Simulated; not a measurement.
# V_B in BP (F-43m), charge −2, part 2 of 2

Aim: the structure, spin and electronic states of V_B in BP (F-43m) with charge −2. The model is a cell of 54 host atoms with 1 B taken out.

Plane-wave PAW DFT, r2SCAN; relaxation and single points of a defect supercell at fixed charge in a uniform background.

So far: The starting structure; Relaxing the atoms, r2SCAN.

## (3) Single point

Level of this step: plane-wave PAW DFT, r2SCAN; single point of a charged defect supercell on the structure relaxed with r2SCAN; PAW set soft_1.

This run also reports how far each state near the gap is spread, and the spin density at the nuclei.

qm2_M1.point/input.yaml reads:

```yaml
crystal:
  checkpoint: "../qm2_M1.relax.run"
  host: checkpoint
total_charge: -2
basis:
  ecutwfc: 500
  xc_grid: 2
hamiltonian:
  xc: r2scan
  pseudopotentials: { kind: paw, paw: { folder: soft_1 } }
kpoints:
  mp_grid: { grid: [2, 2, 2], shift: [0.5, 0.5, 0.5] }
magnetization:
  spin_polarized: true
  initial_magnetization: 1
  spin_locking: { lock_magnetization: hard }
scf:
  occupations: { method: fixed }
  max_iter: 80
output:
  forces: true
  eigenvalues: true
  charged_corrections:
    epsilon: 9.31
    static_epsilon: 9.42
    defect_position: [0.666667, 0.333333, 0.666667]
  eigenstates: { localisation: true }
  populations: true
  efg: {}
checkpoint:
  read: "../qm2_M1.relax.run"
  write: "../qm2_M1.point.run"
  compress: false
  write_wavefunctions: false
  write_every: 100000
```

Command:

```sh
$ dft run input.yaml --threads 8 --pin off --max-ram 15073MiB --backend cpu --events-out ev --progress --plain --runs-dir out
```

Numbers of over 12 decimals in the logs are rounded to 6 here.

Log:

```text
[...]
crystal.checkpoint: the structure is that of <dir>, a `relax` run, at its step 11: its result, under r2scan at a charge of -2 e; 53 atoms read, 0 with a starting moment; crystal.structure_sha256 for this input is
[...]
Crystal: 53 atoms, lattice volume = 602.196 Å³
Basis set: ecut = 500 eV, 15353 PW (Γ), exchange–correlation on 144×144×144 points (8 copies of the dense FFT grid, shifted against one another)
Bands: 161, of which v1, the nominal top of the filled ones, is band 108 counted from 1 (107 counted from 0)
Symmetry: 1 space group operations
[...]
k-points: 4 of 8 (time reversal used)
[...]
Stability of the state it starts from, as read at its close in the collinear treatment: not read, because the mixer in use, unlike msr1, does not test its closes by its own steps (another_mixer); its run was given moments
Starting moments: Σ|m| = 1 μB on 53 of 53 sites; this step starts from the density that it was given
[...]
SCF iter   1: F=—  HF=-24568.665679 eV  |F-HF|=—  |Δ(HF+E_count)|=         —  Δρ=4.34e-7 (↑4.30e-7 ↓4.34e-7)  dr2=3.11e-9  dr2_τ=1.31e-11  dr2_m=3.67e-12  M=1.000 μB ∫|m|=1.091 μB  β_m=1.20  ethr=4.60e-12  ⟨swp⟩=3.5  Hψ=3046  notcnv=0
[...]
SCF iter   2: F=-24568.665679 eV  HF=-24568.665679 eV  |F-HF|=1.27e-9  |Δ(HF+E_count)|=  9.64e-10  Δρ=3.36e-7 (↑3.31e-7 ↓3.36e-7)  dr2=1.87e-9  dr2_τ=7.61e-12  dr2_m=2.01e-12  M=1.000 μB ∫|m|=1.091 μB  ethr=1.44e-12  ⟨swp⟩=2.0  Hψ=1964  notcnv=0
SCF 1 converged in 2 iterations: F = -24568.665679 eV  dr2 = 1.87e-9
[...]
this state was not tested for a lower state beside it, because the mixer in use, unlike msr1, does not test its closes by its own steps (another_mixer; see scf.mixing.algorithm and scf.lower_state_search)
SCF converged after 2 iterations
Magnetization: 1.0000 μB (108.0000 up, 107.0000 down)
Absolute magnetization: 1.0934 μB (∫|ρ↑−ρ↓|, with the PAW one-centre terms)
[...]
Per-site moments (μB) at R_I (Å): [(5.868961412950685e-5, 0.799531), (0.012962, 0.796989), (0.00040453, 0.799445), [... 50 left out ...]
Free energy (F): -24568.665679 eV
[...]
Internal energy: -24568.665679 eV  (E = F + TS)
E sigma→0 (E₀):  -24568.665679 eV
Fermi energy:    10.746292 (↑ 10.437517, ↓ 10.746292) eV
[...]
--- Forces (eV/Å), atoms counted from 1 ---
  atom   1  B      0.00050731    -0.00034049     0.00007472
  atom   2  P     -0.00435530     0.00727978    -0.00048837
  [... 2 atoms left out ...]
  atom   5  B      0.00159882    -0.00174080    -0.00137345
  [... 3 atoms left out ...]
  atom   9  B      0.00197182    -0.00403999    -0.00499984
  [... 1 atom left out ...]
  atom  11  B      0.00060179    -0.00022780    -0.00103296
  [... 10 atoms left out ...]
  atom  22  P      0.00095942     0.00069454    -0.00144005
  [... 1 atom left out ...]
  atom  24  P     -0.00808085     0.01050978    -0.00443713
  atom  25  B     -0.00068202     0.00071944     0.00022903
  [... 2 atoms left out ...]
  atom  28  P     -0.00675104    -0.00043183     0.00663850
  [... 8 atoms left out ...]
  atom  37  B      0.00335003    -0.00029233     0.00283871
  [... 2 atoms left out ...]
  atom  40  P      0.00677012     0.00332895    -0.00250210
  [... 9 atoms left out ...]
  atom  50  B      0.00508872    -0.00258009     0.00268058
  [... 3 atoms left out ...]
  max |Σ_I F_I| component: 2.45e-3 eV/Å
--- PAW observables at the nuclei: V_zz in 10²¹ V/m², potentials from the cell's mean, atoms counted from 1 ---
  [... 8 lines on atoms farther from the defect left out ...]
  atom   5  B  V_zz =    -0.266402   η = 0.2645   by run symmetry: allowed
            electrostatic potential = -326.637188 V   contact ρ = 485.157092 e/Å³   contact ρ_s (e/Å³): all electrons +0.012774, valence +0.026536
  [... 6 lines on atoms farther from the defect left out ...]
  atom   9  B  V_zz =    -0.268053   η = 0.2772   by run symmetry: allowed
[...]
atom  11  B  V_zz =    -0.319227   η = 0.5673   by run symmetry: allowed
[...]
atom  22  P  V_zz =    -7.836125   η = 0.0112   by run symmetry: allowed
[...]
atom  24  P  V_zz =    -3.316335   η = 0.2508   by run symmetry: allowed
[...]
atom  25  B  V_zz =    -0.280594   η = 0.1668   by run symmetry: allowed
[...]
atom  28  P  V_zz =    -3.263443   η = 0.2499   by run symmetry: allowed
[...]
atom  37  B  V_zz =    -0.238091   η = 0.5216   by run symmetry: allowed
[...]
atom  40  P  V_zz =    -4.992816   η = 0.0497   by run symmetry: allowed
[...]
atom  50  B  V_zz =    -0.239861   η = 0.5285   by run symmetry: allowed
[...]
--- Charged-cell corrections in eV (Makov–Payne, q = -2.000 e, ε = 9.310 of the electrons, 9.420 with the ions) ---
[...]
E_corr1          = +1.058016  (monopole, q²α_M/2εL)
  F Makov-Payne    = n/a  (the rows are of the electrons' constant alone; dft place-levels tells what screens the charge)
[...]
--- Band table (eV; the first three rows and the last of 8) ---
[...]
[... further k-points left out ...]
--- Löwdin populations: 53 sites ---
  site symbol       q [e]    m [muB]
     0      B      3.6878    -0.0002
     1      P      4.2839     0.0229
  [... 2 atoms left out ...]
     4      B      3.6813     0.0180
  [... 3 atoms left out ...]
     8      B      3.6818     0.0176
  [... 1 atom left out ...]
    10      B      3.6935    -0.0007
  [... 10 atoms left out ...]
    21      P      4.7320     0.0042
  [... 1 atom left out ...]
    23      P      4.6030     0.2562
    24      B      3.6853     0.0113
  [... 2 atoms left out ...]
    27      P      4.6015     0.2587
  [... 8 atoms left out ...]
    36      B      3.6747     0.0269
  [... 2 atoms left out ...]
    39      P      4.6467     0.1733
  [... 9 atoms left out ...]
    49      B      3.6748     0.0267
  [... 3 atoms left out ...]
  spilling = 0.008928 (of n_electrons = 215.000000)
```

Run time: 25 s. Hardware: 8 threads of Intel Xeon Platinum 8375C at 2.90GHz (Ice Lake), shared host; peak memory 4.4 GiB; 2.7 min of CPU time.

States next to the filling edge at the first k-point, on the run's own zero (eigenstates.tsv). The participation number counts the atoms that a state is spread over, of 53; bands count from 0.

| spin | band | energy (eV) | occupation | participation | largest share on | share |
| --- | --- | --- | --- | --- | --- | --- |
| down | 101 | 8.394 | 1.00 | 40.0 | P22 | 0.05 |
| down | 102 | 8.410 | 1.00 | 46.9 | P47 | 0.03 |
| down | 103 | 9.099 | 1.00 | 44.4 | P40 | 0.04 |
| down | 104 | 9.113 | 1.00 | 44.8 | P28 | 0.03 |
| down | 105 | 10.082 | 1.00 | 7.0 | P22 | 0.35 |
| down | 106 | 10.746 | 1.00 | 8.7 | P40 | 0.30 |
| down | 107 | 10.873 | 0.00 | 9.4 | P28 | 0.22 |
| down | 108 | 11.482 | 0.00 | 51.0 | P40 | 0.03 |
| down | 109 | 11.505 | 0.00 | 50.4 | P24 | 0.03 |
| down | 110 | 11.523 | 0.00 | 49.6 | P14 | 0.03 |
| down | 111 | 11.803 | 0.00 | 47.1 | B31 | 0.03 |
| up | 102 | 8.395 | 1.00 | 46.4 | P47 | 0.03 |
| up | 103 | 9.038 | 1.00 | 41.9 | P28 | 0.05 |
| up | 104 | 9.046 | 1.00 | 42.2 | P40 | 0.06 |
| up | 105 | 9.996 | 1.00 | 6.8 | P22 | 0.35 |
| up | 106 | 10.404 | 1.00 | 9.7 | P28 | 0.21 |
| up | 107 | 10.438 | 1.00 | 8.8 | P40 | 0.30 |
| up | 108 | 11.460 | 0.00 | 51.4 | P49 | 0.03 |
| up | 109 | 11.466 | 0.00 | 51.2 | P18 | 0.03 |
| up | 110 | 11.504 | 0.00 | 49.7 | P14 | 0.03 |
| up | 111 | 11.794 | 0.00 | 47.4 | P49 | 0.03 |
| up | 112 | 11.797 | 0.00 | 47.1 | P18 | 0.03 |

Löwdin populations of the atoms near the centre, and their excess over far atoms of the same element, which can also hold differences between inequivalent host sites (the log counts sites from 0):

| atom | distance from the centre (Å) | electrons | excess |
| --- | --- | --- | --- |
| P22 | 1.84 | 4.732 | 0.445 |
| P24 | 1.85 | 4.603 | 0.316 |
| P28 | 1.85 | 4.601 | 0.314 |
| P40 | 1.85 | 4.647 | 0.360 |
| B37 | 3.12 | 3.675 | -0.016 |
| B50 | 3.12 | 3.675 | -0.015 |
| B11 | 3.14 | 3.694 | 0.003 |
| B5 | 3.14 | 3.681 | -0.009 |

The largest moments in the atoms' spheres: P28 0.09, P24 0.09, P40 0.06, B37 0.02, B50 0.02, P32 0.02 μB.

Contact couplings A = (2/3) μ0 ge μB gN μN ρs / (2S h), for each element's most abundant magnetic isotope:

| atom | isotope | distance from the centre (Å) | contact spin density (e/Å³) | A (MHz) |
| --- | --- | --- | --- | --- |
| P28 | 31P | 1.85 | 1.92 | 515.9 |
| P24 | 31P | 1.85 | 1.90 | 510.8 |
| P40 | 31P | 1.85 | 1.14 | 305.5 |
| P32 | 31P | 4.87 | 0.0848 | 22.8 |
| P2 | 31P | 4.87 | 0.0799 | 21.4 |
| P16 | 31P | 4.86 | 0.0795 | 21.3 |
| P4 | 31P | 4.86 | 0.0759 | 20.4 |
| P34 | 31P | 4.87 | 0.0741 | 19.9 |
| P20 | 31P | 4.87 | 0.0733 | 19.7 |
| P22 | 31P | 1.84 | -0.0409 | -11.0 |

From the caveats of place-levels on the r2SCAN run of this state at a 2×2×2 shifted mesh, each cut to its opening words:

- charge −2 (1 μB): it parts from the run at its places by a charge that spreads by about 1.4 Å along one vector (1.3 Å or more is wide), by its potential at epsilon 9.31, taken [...]
- charge −2 (1 μB): a band-filling correction moves a carrier to the host's band edge, which changes its energy by -0.070 eV
- charge −2 (1 μB): its alignment with the host at atomic sites is doubtful: the mean over the far sites moves by +0.1788 eV from their farther parts to their nearer, more than [...]
- charge −2 (1 μB): filled levels lie above empty ones at the fixed electron count
- charge −2 (1 μB): flagged: stability check not made

## (4) What came out

| Item | Value |
| --- | --- |
| charge | −2 |
| total moment | 1.00 μB, locked in the input |
| energy gained in the first finished relaxation of this state as set up | 1.59 eV, from the randomly displaced start |
| largest displacement from the ideal sites | 0.10 Å |
| atoms nearest to the centre | P 1.84, P 1.85, P 1.85, P 1.85, B 3.12, B 3.12, B 3.14, B 3.14, B 3.14, B 3.14, B 3.14, B 3.15, B 3.15, B 3.15 Å |
| states at the filling edge | highest filled above lowest empty |

What this shows: At charge −2 the cell relaxes by 1.59 eV from its start (a figure that depends in part on that start) in its first finished relaxation; after the last one (r2SCAN) atoms stand up to 0.10 Å from the ideal sites. place-levels (r2SCAN) holds charge −2 at 1 μB (lowest) and 3 μB (0.85 eV over the lowest), and puts (−1/−2) at 1.39 eV (with band filling) (no change of the lowest state) and (−2/−3) at 1.35 eV (with band filling) (no change of the lowest state) above the valence top, with a gap of 1.34 eV. The energy fell by 1.588 eV from the randomly displaced start; against the sites as typed, P22 ends farthest off, by 0.10 Å, once the mean shift is taken out. Against a neutral run at the same places, place-levels reads the difference in charge as wide (1.39 Å where it is widest against the cell, wide from 1.34 Å); the carrier so read can be that of either run. Under r2SCAN at a 2×2×2 shifted mesh, the highest filled level lies above the lowest empty one, over k-points or spin channels, which fixed occupations don't describe. Under r2SCAN at a 2×2×2 shifted mesh, the place-levels run that reads this state adds a band-filling term of -0.07 eV, which it does where it finds carriers beyond a band edge of the host. Under r2SCAN the spin or a carrier reads as spread out; as far as it is, those hyperfine couplings shrink as the cell grows and aren't those of a centre alone. What this leaves open: r2SCAN makes the gap too small and tends to spread out bound carriers.

[Logs are printed without paths, hosts, clocks, repeated set-up lines and the standing remarks that a program may print on its own settings, such as how far it seeks lower states.]

[Hosts, paths, dates, database ids (printed as entryN), source tags and the programs' standing remarks are cut or masked in the printed files.]

[A defect's name tells the site on which it was built; relaxed atoms can leave that site.]

[For some hosts the program warned that the k-mesh of the response run may be too coarse for force constants and the static dielectric constant; such warnings are not shown here.]
